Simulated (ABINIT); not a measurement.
# WO3 (Pm-3m): G0W0 with ABINIT, start to end

Wanted: ground state, empty states, screening and self-energy for WO3 (Pm-3m).

Method: PBEsol and many-body steps on it, plane waves, in ABINIT 10.8.3.

**1. Set-up**

It takes space group Pm-3m (No. 221, cubic). The conventional cell has a = 3.806 Å, b = 3.806 Å, c = 3.806 Å, α = 90.00°, β = 90.00°, γ = 90.00°. W has 6 O at 1.90 Å nearest. Nearest to O lie 2 W at 1.90 Å. Farther neighbours and most contacts between anions are not listed.

The cell and positions are those that the Materials Project relaxed with its own functionals (PBE, PBE+U or r2SCAN), kept fixed.

**2. Ground state**

This step: ABINIT 10.8.3; DFT, PBEsol with spin-orbit coupling, plane waves, norm-conserving pseudopotentials.

The ground-state density comes first.

Input file run.abi:

```
acell 3*1.0 Angstrom
rprim 
  3.806204750000 0.000000000000 0.000000000000
  0.000000000000 3.806204750000 0.000000000000
  0.000000000000 0.000000000000 3.806204750000
ntypat 2
znucl 74 8
natom 4
typat 1 2 2 2
xred 
  0.000000000000 0.000000000000 0.000000000000
  0.000000000000 0.000000000000 0.500000000000
  0.000000000000 0.500000000000 0.000000000000
  0.500000000000 0.000000000000 0.000000000000
pp_dirpath "pseudos"
pseudos "W.upf, O.upf"
ecut 36
nspinor 2
ngkpt 4 4 4
nshiftk 1
shiftk 0 0 0
kptopt 1
chksymbreak 0
nband 44
occopt 1
tolvrs 1e-10
nstep 60
prtwf 0
optforces 0
optstress 0
indata_prefix "in"
outdata_prefix "out"
tmpdata_prefix "tmp"
```

On the command line:

```console
$ OMP_NUM_THREADS=1 mpirun -n 8 abinit run.abi > log
```

Numbers of over 12 decimals in the logs are rounded to 6 here.

Output:

```text
.Version 10.8.3 of ABINIT. v10.8.2 released Aug 2026.

 Symmetries : space group Pm -3 m (#221); Bravais cP (primitive cubic)
================================================================================
 Values of the parameters that define the memory need of the present run
     intxc =       0    ionmov =       0      iscf =       7    lmnmax =      25
     lnmax =      25     mgfft =      40  mpssoang =       7    mqgrid =    3001
     natom =       4  nloc_mem =       1    nspden =       1   nspinor =       2
    nsppol =       1      nsym =      48    n1xccc =    2501    ntypat =       2
    occopt =       1   xclevel =       2
-    mband =          44        mffmem =           1         mkmem =           2
       mpw =        3887          nfft =       64000          nkpt =          10
================================================================================
  Rough estimation (10% accuracy) of disk space for files :
================================================================================

--------------------------------------------------------------------------------
------------- Echo of variables that govern the present computation ------------
--------------------------------------------------------------------------------
 -outvars: echo values of preprocessed input variables --------
            acell      1.8897261259E+00  1.8897261259E+00  1.8897261259E+00 Bohr

      chksymbreak           0
             ecut      3.60000000E+01 Hartree
-          fftalg         312

              ixc     -116133
              kpt      0.00000000E+00  0.00000000E+00  0.00000000E+00
                       2.50000000E-01  0.00000000E+00  0.00000000E+00
                       5.00000000E-01  0.00000000E+00  0.00000000E+00
                       2.50000000E-01  2.50000000E-01  0.00000000E+00
                       5.00000000E-01  2.50000000E-01  0.00000000E+00
                       5.00000000E-01  5.00000000E-01  0.00000000E+00
                       2.50000000E-01  2.50000000E-01  2.50000000E-01
                       5.00000000E-01  2.50000000E-01  2.50000000E-01
                       5.00000000E-01  5.00000000E-01  2.50000000E-01
                       5.00000000E-01  5.00000000E-01  5.00000000E-01
         kptrlatt        4    0    0      0    4    0      0    0    4
          kptrlen      2.87707382E+01
P           mkmem           2
            natom           4
            nband          44
            ngfft          40      40      40
             nkpt          10
          nspinor           2
            nstep          60
             nsym          48
           ntypat           2
              occ      1.000000  1.000000  1.000000  1.000000  1.000000  1.000000
                       1.000000  1.000000  1.000000  1.000000  1.000000  1.000000
                       1.000000  1.000000  1.000000  1.000000  1.000000  1.000000
                       1.000000  1.000000  1.000000  1.000000  1.000000  1.000000
                       1.000000  1.000000  1.000000  1.000000  1.000000  1.000000
                       1.000000  1.000000  0.000000  0.000000  0.000000  0.000000
                       0.000000  0.000000  0.000000  0.000000  0.000000  0.000000
                       0.000000  0.000000
        optforces           0
        optstress           0
            prtwf           0
            rprim      3.8062047500E+00  0.0000000000E+00  0.0000000000E+00
                       0.0000000000E+00  3.8062047500E+00  0.0000000000E+00
[...]
spgroup         221

           tolvrs      1.00000000E-10

             xred      0.0000000000E+00  0.0000000000E+00  0.0000000000E+00
[...]
znucl       74.00000    8.00000

================================================================================

 chkinp: Checking input parameters for consistency.

================================================================================
== DATASET  1 ==================================================================
-   mpi_nproc: 8, omp_nthreads: 1 (-1 if OMP is not activated)
-    --> not optimal distribution: autoparal keyword recommended in input file <--

--- !DatasetInfo
iteration_state: {dtset: 1, }
dimensions: {natom: 4, nkpt: 10, mband: 44, nsppol: 1, nspinor: 2, nspden: 1, mpw: 3887, }
cutoff_energies: {ecut:  36.0, pawecutdg:  -1.0, }
electrons: {nelect:   3.20000000E+01, charge:   0.00000000E+00, occopt:   1.00000000E+00, tsmear:   1.00000000E-02, }

 Real(R)+Recip(G) space primitive vectors, cartesian coordinates (Bohr,Bohr^-1):
 R(1)=  7.1926846  0.0000000  0.0000000  G(1)=  0.1390301  0.0000000  0.0000000
 R(2)=  0.0000000  7.1926846  0.0000000  G(2)=  0.0000000  0.1390301  0.0000000
 R(3)=  0.0000000  0.0000000  7.1926846  G(3)=  0.0000000  0.0000000  0.1390301
 Unit cell volume ucvol=  3.7211146E+02 bohr^3
 Angles (23,13,12)=  9.00000000E+01  9.00000000E+01  9.00000000E+01 degrees

 getcut: wavevector=  0.0000  0.0000  0.0000  ngfft=  40  40  40
         ecut(hartree)=     36.000   => boxcut(ratio)=   2.05898

--- Pseudopotential description ------------------------------------------------
- W Generated using ONCVPSP code by D. R. Hamann
- 74.00000  14.00000  180509                  znucl, zion, pspdat
12 -116133 3 -1 1396                          pspcod,pspxc,lmax,lloc,mmax
     nproj     2     4     3     4
     spin-orbit psp
        nprojso     4     4     4
  pspatm : epsatm=   11.49212997
         --- l  ekb(1:nproj) -->
[...]
1    9.018380    1.415246    0.003744    0.000477
             2    4.482607    0.513254    0.002214
             3   51.702060    0.897196    0.007188    0.001950
  spin-orbit 1    0.933054   -0.400695    0.045429   -0.005369
  spin-orbit 2   -0.102260    0.093346    0.015181   -0.000038
  spin-orbit 3    7.224249   -0.052398    0.027465   -0.006949
 pspatm: atomic psp has been read  and splines computed

- O Generated using ONCVPSP code by D. R. Hamann
-  8.00000   6.00000  180509                  znucl, zion, pspdat
12 -116133 2 -1 936                           pspcod,pspxc,lmax,lloc,mmax
     nproj     2     2     2     0
     spin-orbit psp
        nprojso     2     2     0
  pspatm : epsatm=    6.23093634
         --- l  ekb(1:nproj) -->
[...]
spin-orbit 1    0.006525    0.002082
  spin-orbit 2   -0.000426    0.000283
 pspatm: atomic psp has been read  and splines computed

   9.65918048E+02                                ecore*ucvol(ha*bohr**3)
--------------------------------------------------------------------------------

_setup2: Arith. and geom. avg. npw (full set) are    3838.266    3838.245

================================================================================

--- !BeginCycle
iteration_state: {dtset: 1, }
solver: {iscf: 7, nstep: 60, nline: 4, wfoptalg: 0, }
tolerances: {tolvrs: 1.00E-10, }

     iter   Etot(hartree)      deltaE(h)  residm     vres2
 ETOT  1  -124.92764536722    -1.249E+02 5.092E-01 1.340E+03
 ETOT  2  -123.50311115252     1.425E+00 3.424E-01 5.399E+03
 ETOT  3  -125.48271574790    -1.980E+00 4.371E-02 8.454E+01
 ETOT  4  -125.49347618339    -1.076E-02 2.705E-02 4.493E+01
 ETOT  5  -125.49835250933    -4.876E-03 1.303E-02 2.007E+01
 ETOT  6  -125.50316726163    -4.815E-03 1.804E-02 8.432E-02
 ETOT  7  -125.50317470968    -7.448E-06 8.076E-03 6.947E-02
 ETOT  8  -125.50318979755    -1.509E-05 4.422E-03 3.185E-04
 ETOT  9  -125.50318986954    -7.199E-08 3.153E-03 6.079E-05
 ETOT 10  -125.50318988978    -2.024E-08 1.191E-03 2.717E-07
 ETOT 11  -125.50318988985    -6.307E-11 7.947E-04 1.827E-08
 ETOT 12  -125.50318988984     3.283E-12 1.276E-03 1.297E-10
 ETOT 13  -125.50318988985    -1.720E-12 1.018E-03 7.357E-13

 At SCF step   13       vres2   =  7.36E-13 < tolvrs=  1.00E-10 =>converged.

--- !ResultsGS
iteration_state: {dtset: 1, }
comment   : Summary of ground state results
lattice_vectors:
- [  7.1926846,   0.0000000,   0.0000000, ]
- [  0.0000000,   7.1926846,   0.0000000, ]
- [  0.0000000,   0.0000000,   7.1926846, ]
lattice_lengths: [   7.19268,    7.19268,    7.19268, ]
lattice_angles: [ 90.000,  90.000,  90.000, ] # degrees, (23, 13, 12)
lattice_volume:   3.7211146E+02
convergence: {deltae: -1.720E-12, res2:  7.357E-13, residm:  1.018E-03, diffor:  0.000E+00, }
etotal    :  -1.25503190E+02
entropy   :   0.00000000E+00
fermie    :   1.37714557E-01
cartesian_stress_tensor: null
pressure_GPa: null
xred      :
- [  0.0000E+00,   0.0000E+00,   0.0000E+00,  W]
- [  0.0000E+00,   0.0000E+00,   5.0000E-01,  O]
- [  0.0000E+00,   5.0000E-01,   0.0000E+00,  O]
- [  5.0000E-01,   0.0000E+00,   0.0000E+00,  O]
cartesian_forces: null
force_length_stats: {min: null, max: null, mean: null, }

 Integrated electronic density in atomic spheres:
 ------------------------------------------------
 Atom  Sphere_radius  Integrated_density
[...]
4        2.00000          6.33869807
================================================================================

 ----iterations are completed or convergence reached----

 Mean square residual over all n,k,spin=   54.673E-07; max=  10.184E-04
 reduced coordinates (array xred) for    4 atoms
       0.000000000000      0.000000000000      0.000000000000
       0.000000000000      0.000000000000      0.500000000000
       0.000000000000      0.500000000000      0.000000000000
       0.500000000000      0.000000000000      0.000000000000
 rms dE/dt=  0.0000E+00; max dE/dt=  0.0000E+00; dE/dt below (all hartree)
    1       0.000000000000      0.000000000000      0.000000000000
    2       0.000000000000      0.000000000000      0.000000000000
    3       0.000000000000      0.000000000000      0.000000000000
    4       0.000000000000      0.000000000000      0.000000000000

 cartesian coordinates (angstrom) at end:
    1      0.000000     0.000000     0.000000
    2      0.000000     0.000000     1.903102
    3      0.000000     1.903102     0.000000
    4      1.903102     0.000000     0.000000
 length scales=  1.889726125908  1.889726125908  1.889726125908 bohr
              =  1.000000000000  1.000000000000  1.000000000000 angstroms
 prteigrs : about to open file out_EIG
 Fermi (or HOMO) energy (hartree) =   0.13771   Average Vxc (hartree)=  -0.36987
 Eigenvalues (hartree) for nkpt=  10  k points:
 kpt#   1, nband= 44, wtk=  0.01563, kpt=  0.0000  0.0000  0.0000 (reduced coord)
  -2.60488   -2.60488   -1.55490   -1.55490   -1.19574   -1.19574   -1.19574   -1.19574
  -0.53573   -0.53573   -0.50600   -0.50600   -0.50600   -0.50600   -0.00216   -0.00216
   0.03322    0.03322    0.03322    0.03322    0.09399    0.09399    0.09399    0.09399
   0.09458    0.09458    0.09501    0.09501    0.10112    0.10112    0.10112    0.10112
   0.15069    0.15069    0.15069    0.15069    0.17062    0.17062    0.34536    0.34536
   0.34536    0.34536    0.38623    0.38623
 prteigrs : prtvol=0 or 1, do not print more k-points.

--- !EnergyTerms
iteration_state     : {dtset: 1, }
comment             : Components of total free energy in Hartree
kinetic             :  5.31612199101742E+01
hartree             :  3.67333145371563E+01
xc                  : -2.87482747504118E+01
Ewald energy        : -7.20671786801672E+01
psp_core            :  2.59577615162352E+00
local_psp           : -1.22034617380631E+02
non_local_psp       :  4.85657032241035E+00
total_energy        : -1.25503189889846E+02
total_energy_eV     : -3.41511577519528E+03
band_energy         : -1.57165228544730E+01

== END DATASET(S) ==============================================================
================================================================================

 -outvars: echo values of variables after computation  --------
           etotal     -1.2550318989E+02
            nband          44
             nkpt          10
          spgroup         221
 [... the other variables as echoed above ...]

 Calculation completed.
```

It took 56 s on 8 MPI ranks of Arm Neoverse V1, shared host; peak memory 0.63 GiB.

This step gave:

* total energy: -3415.1158 eV
* gap: 0.3532 eV
* k of the valence top: 0.5, 0.5, 0.5
* k of the conduction bottom: 0, 0, 0
* least direct gap: 1.349 eV

The gap is indirect, with the least direct gap 1.00 eV higher.

(Part 1 of 3 ends here.)

[Paths, hosts, dates, memory and timing lines, banners, echoed tables and standing remarks are left out of the program output.]

[Logs are printed without paths, hosts, clocks, repeated set-up lines and the standing remarks that a program may print on its own settings, such as how far it seeks lower states.]

[Runs of the session that timed out or met a known fault of the program may be left out.]

[Hosts, paths, dates, database ids (printed as entryN), source tags and the programs' standing remarks are cut or masked in the printed files.]

[G0W0 gaps are taken among the corrected bands and points alone; a level outside them can change the order at an edge.]

[Where the unnamed code stands beside ABINIT at settings called matched, ABINIT's density can come from a denser mesh and the files from another edition; pairs whose starting gaps differed by over 0.03 eV were left out, so agreement reads better than it is.]
